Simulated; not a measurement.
# CaTiO3 (I4/mcm): the gap up the ladder of methods, part 2 of 2

What gap does each level of theory give for CaTiO3 (I4/mcm), and in what time?

Density functionals, hybrids and G0W0, plane waves, PAW. Known limits of the many-body steps: finite bands, screening cutoff and k mesh; no spin-orbit coupling in G0W0.

So far. Step 5 (G0W0@LDA, 4×4×4 mesh, 755 empty bands, screening to 200 …): Over 12 of 13 irreducible mesh points the G0W0 gap is 3.604 eV, direct, at k = Γ. The LDA gap of this run on the mesh is 1.860 eV. The two states that bound the G0W0 gap lie that far apart at the start, so the correction of the gap is 3.604 − 1.860 = +1.744 eV. Step 6 (G0W0@HSE06, 4×4×4 mesh, 755 empty bands, screening to …): Over 11 of 13 irreducible mesh points the G0W0 gap is 3.924 eV, direct, at k = Γ.

In doubt: masses and optical values from hybrid runs of this build are listed as unsure (steps 6, 7), which bears on the screening that GW takes from such a start.

## (7) G0W0@PBE0, 4×4×4 mesh, 755 empty bands, screening to 200 eV

This step: G0W0 on PBE0, plane waves, PAW.

Contents of input.yaml:

```yaml
crystal:
  lattice:
    - [-2.7492, 2.7492, 3.8914]
    - [2.7492, -2.7492, 3.8914]
    - [2.7492, 2.7492, -3.8914]
  atoms:
    - { symbol: Ca, position: [0.75, 0.25, 0.5] }
    - { symbol: Ca, position: [0.25, 0.75, 0.5] }
    - { symbol: Ti, position: [0.0, 0.0, 0.0] }
    - { symbol: Ti, position: [0.5, 0.5, 0.0] }
    - { symbol: O, position: [0.25, 0.25, 0.0] }
    - { symbol: O, position: [0.75, 0.75, 0.0] }
    - { symbol: O, position: [0.7284, 0.2284, 0.9568] }
    - { symbol: O, position: [0.2284, 0.2716, 0.5] }
    - { symbol: O, position: [0.2716, 0.7716, 0.0432] }
    - { symbol: O, position: [0.7716, 0.7284, 0.5] }
kpoints:
  mp_grid: { grid: [4, 4, 4] }
hamiltonian:
  xc: pbe0
scf:
  occupations: { method: fixed }
gw:
  n_empty_bands: 755
  ecut_chi: 200.0
  qp_bands: [v3, c3]
  qp_kpoints: band_edges
  screening: { model: contour_deformation }
```

On the command line:

```
> dft run input.yaml --threads 3 --pin off --max-ram 64512MiB --backend cuda --events-out ev --progress --plain --runs-dir out --devices 1 --max-vram 24GiB  # rebuilt from the run's record
```

Numbers of over 12 decimals in the logs are rounded to 6 here.

Output:

```text
GPUs: using 1 of 1 available (devices: 1).
[...]
GPU FFT provider: cuFFT
GPU libraries: cuBLAS 13.8.2, cuFFT 12.4.0, cuSOLVER 12.3.4
Crystal: 10 atoms, lattice volume = 117.646 Å³
Basis set: ecut = 420 eV, 2277 PW (Γ)
Bands: 50, of which v1, the nominal top of the filled ones, is band 40 counted from 1 (39 counted from 0)
Symmetry: 16 space group operations
[...]
k-points: 13 of 64
[...]
1    38      6.9333   -26.1531     3.7264   -22.6783  0.7785     7.1843     7.1849  root
     1    39      6.9453   -26.1125     3.7109   -22.6526  0.7786     7.1956     7.1962  root
[...]
12    40      7.4720   -25.8783     3.8598   -22.3049  0.7725     7.7574     7.7583  root
    12    41     11.9586   -12.3811    -6.2270   -18.9279  0.7839    12.2795    12.2784  root
    12    42     13.7565   -14.1937    -6.4805   -20.9978  0.7558    14.0815    14.0801  root
    12    43     13.7565   -14.1937    -6.4805   -20.9978  0.7558    14.0815    14.0801  root
[key lines of the parts left out:]
Free energy (F): -12055.047712 eV
Fermi energy:    7.604088 eV
```

Wall time 1.7 min (1 × NVIDIA H100 80GB HBM3 (shared by 3 runs) with 3 threads of AMD EPYC 7R13 (Zen 3), shared host); peak memory 3.2 GiB.

This step gave:

| Item | Value |
| --- | --- |
| bands summed | 795 |
| RPA ε∞ on this mesh (eigenvalues) | 4.046, 4.046, 4.065 |
| plane waves in the screening matrix | 749 |
| G0W0 gap over the corrected points | 4.193 eV |
| k of the valence top | 0, 0, 0 |
| k of the conduction bottom | 0, 0, 0 |
| starting gap on the mesh | 4.159 eV |
| Z at the valence top | 0.7732 |
| Z at the conduction bottom | 0.7901 |
| least direct G0W0 gap over the corrected points | 4.193 eV |

Over 11 of 13 irreducible mesh points the G0W0 gap is 4.193 eV, direct, at k = Γ. The PBE0 gap of this run on the mesh is 4.159 eV. The two states that bound the G0W0 gap lie that far apart at the start, so the correction of the gap is 4.193 − 4.159 = +0.034 eV. G0W0@PBE0 against G0W0@HSE06 with 795 bands: 4.193 − 3.924 = +0.269 eV, with the same mesh, files and cutoffs, and both edges at the same k points.

## (8) Gap and time by level

Each gap is the least one over the points named; times are wall times on shared hosts, not benchmarks. A G0W0 time includes the run's own self-consistent start. Runs with listed points see these and the mesh alone, so an edge that moves elsewhere is missed. Rows marked * are further runs, not shown as steps, whose inputs differ from the G0W0 step on the same start in the columns given; solver thresholds can differ too.

| level | mesh | files, cutoff | bands summed, screening | points | gap (eV) | valence top | conduction bottom | least direct gap (eV) | time |
| --- | --- | --- | --- | --- | --- | --- | --- | --- | --- |
| LDA | 6×6×6 | soft_2 PAW, 420 eV | - | mesh and path | 1.860 | (0.000, 0.000, 0.100) | Γ | 1.863 | 7.5 s |
| HSE06 | 4×4×4 | soft_2 PAW, 420 eV | - | mesh and listed points | 3.413 | Γ | Γ | 3.413 | 20 s |
| PBE0 | 4×4×4 | soft_2 PAW, 420 eV | - | mesh and listed points | 4.159 | Γ | Γ | 4.159 | 45 s |
| G0W0@LDA* | 4×4×4 | soft_2 PAW, 420 eV | 164, 60 eV | 12 of 13 irreducible mesh points | 3.676 | Γ | Γ | 3.676 | 8.1 s |
| G0W0@LDA* | 4×4×4 | soft_2 PAW, 420 eV | 391, 120 eV | 12 of 13 irreducible mesh points | 3.543 | Γ | Γ | 3.543 | 12 s |
| G0W0@LDA | 4×4×4 | soft_2 PAW, 420 eV | 795, 200 eV | 12 of 13 irreducible mesh points | 3.604 | Γ | Γ | 3.604 | 28 s |
| G0W0@HSE06 | 4×4×4 | soft_2 PAW, 420 eV | 795, 200 eV | 11 of 13 irreducible mesh points | 3.924 | Γ | Γ | 3.924 | 99 s |
| G0W0@PBE0 | 4×4×4 | soft_2 PAW, 420 eV | 795, 200 eV | 11 of 13 irreducible mesh points | 4.193 | Γ | Γ | 4.193 | 1.7 min |

## (9) Summary of results

```
LDA, over mesh and path                                            : 1.860 eV
HSE06, over mesh and listed points                                 : 3.413 eV
PBE0, over mesh and listed points                                  : 4.159 eV
G0W0@LDA (795 bands, 4×4×4), over 12 of 13 irreducible mesh points : 3.604 eV
G0W0@HSE06, over 11 of 13 irreducible mesh points                  : 3.924 eV
G0W0@PBE0, over 11 of 13 irreducible mesh points                   : 4.193 eV
known limits                                                       : finite bands, screening cutoff and k mesh; no spin-orbit coupling in G0W0
```

The rows run from 1.860 eV (LDA) to 4.193 eV (G0W0@PBE0). They differ in mesh, bands and screening cutoff of G0W0 and the points over which the gap was sought as well as in level, so only pairs that share these are like for like. PBE0 against HSE06: 4.159 − 3.413 = +0.746 eV, with the same mesh, files and cutoff, and both edges at the same k points. G0W0@HSE06 against G0W0@LDA with 795 bands: 3.924 − 3.604 = +0.320 eV, with the same mesh, files and cutoffs, and both edges at the same k points. G0W0@PBE0 against G0W0@HSE06 with 795 bands: 4.193 − 3.924 = +0.269 eV, with the same mesh, files and cutoffs, and both edges at the same k points. G0W0@LDA (795 bands, 4×4×4) moves the gap of its own start on the mesh by 3.604 − 1.860 = +1.744 eV, between the same two levels. Over mesh and path, LDA puts the valence top at k = (0.000, 0.000, 0.100), which is no corrected point. The start's gap on the mesh of the G0W0 run, 1.860 eV, is no wider than the 1.860 eV found there (the runs differ in mesh (6×6×6 and 4×4×4)), so it is not shown that this mesh misses an edge. Levels at other points were not corrected, so a lower G0W0 gap elsewhere in the zone is not ruled out. G0W0@HSE06 moves the gap of its own start on the mesh by 3.924 − 3.413 = +0.511 eV, between the same two levels. Both edges that HSE06 shows over mesh and listed points lie at k points where levels were corrected. Levels at other points were not corrected, so a lower G0W0 gap elsewhere in the zone is not ruled out. G0W0@PBE0 moves the gap of its own start on the mesh by 4.193 − 4.159 = +0.034 eV, between the same two levels. Both edges that PBE0 shows over mesh and listed points lie at k points where levels were corrected. Levels at other points were not corrected, so a lower G0W0 gap elsewhere in the zone is not ruled out. For G0W0@LDA: from 164 bands and 60 eV to 795 bands and 200 eV the gap moves by 3.604 − 3.676 = −0.072 eV (rung by rung 3.676, 3.543, 3.604 eV); bands and screening cutoff rise together, so their parts are not told apart. The gap turns back along the series (3.676, 3.543, 3.604 eV), so no line is drawn and the limit is not known. The other G0W0 rows are shown at one basis each (795 bands), so their distance from the limit is not known here. The G0W0 runs are scalar-relativistic. No pair of G0W0 runs that differ in the mesh alone is shown (4×4×4 is a supercell whose nearest images lie 22 Å apart), so the error from the mesh is not known here. G0W0@LDA runs of this series with other atomic data on the same mesh, not shown as steps, give 3.629 eV (hard PAW, 930 eV, 1159 bands, screening to 260 eV); where bands and cutoffs differ too, the part of the files is not isolated.

[Paths, hosts, dates, memory and timing lines, banners, echoed tables and standing remarks are left out of the program output.]

[Logs are printed without paths, hosts, clocks, repeated set-up lines and the standing remarks that a program may print on its own settings, such as how far it seeks lower states.]

[Runs of the session that timed out or met a known fault of the program may be left out.]

[Cells called generated may have been cut or substituted from an entry of the Crystallography Open Database or the Materials Project.]

[Hosts, paths, dates, database ids (printed as entryN), source tags and the programs' standing remarks are cut or masked in the printed files.]

[Where an RPA ε∞ is given, it is that of the G0W0 mesh and is not shown converged in it. Names of k-points follow the symmetry that the program found, which can be lower than the space group named. Band edges on a path are those of the sampled points; other points can move an edge, and change direct to indirect where valleys lie close.]

[Hybrid gaps are those of their k-mesh and are not shown converged in it.]
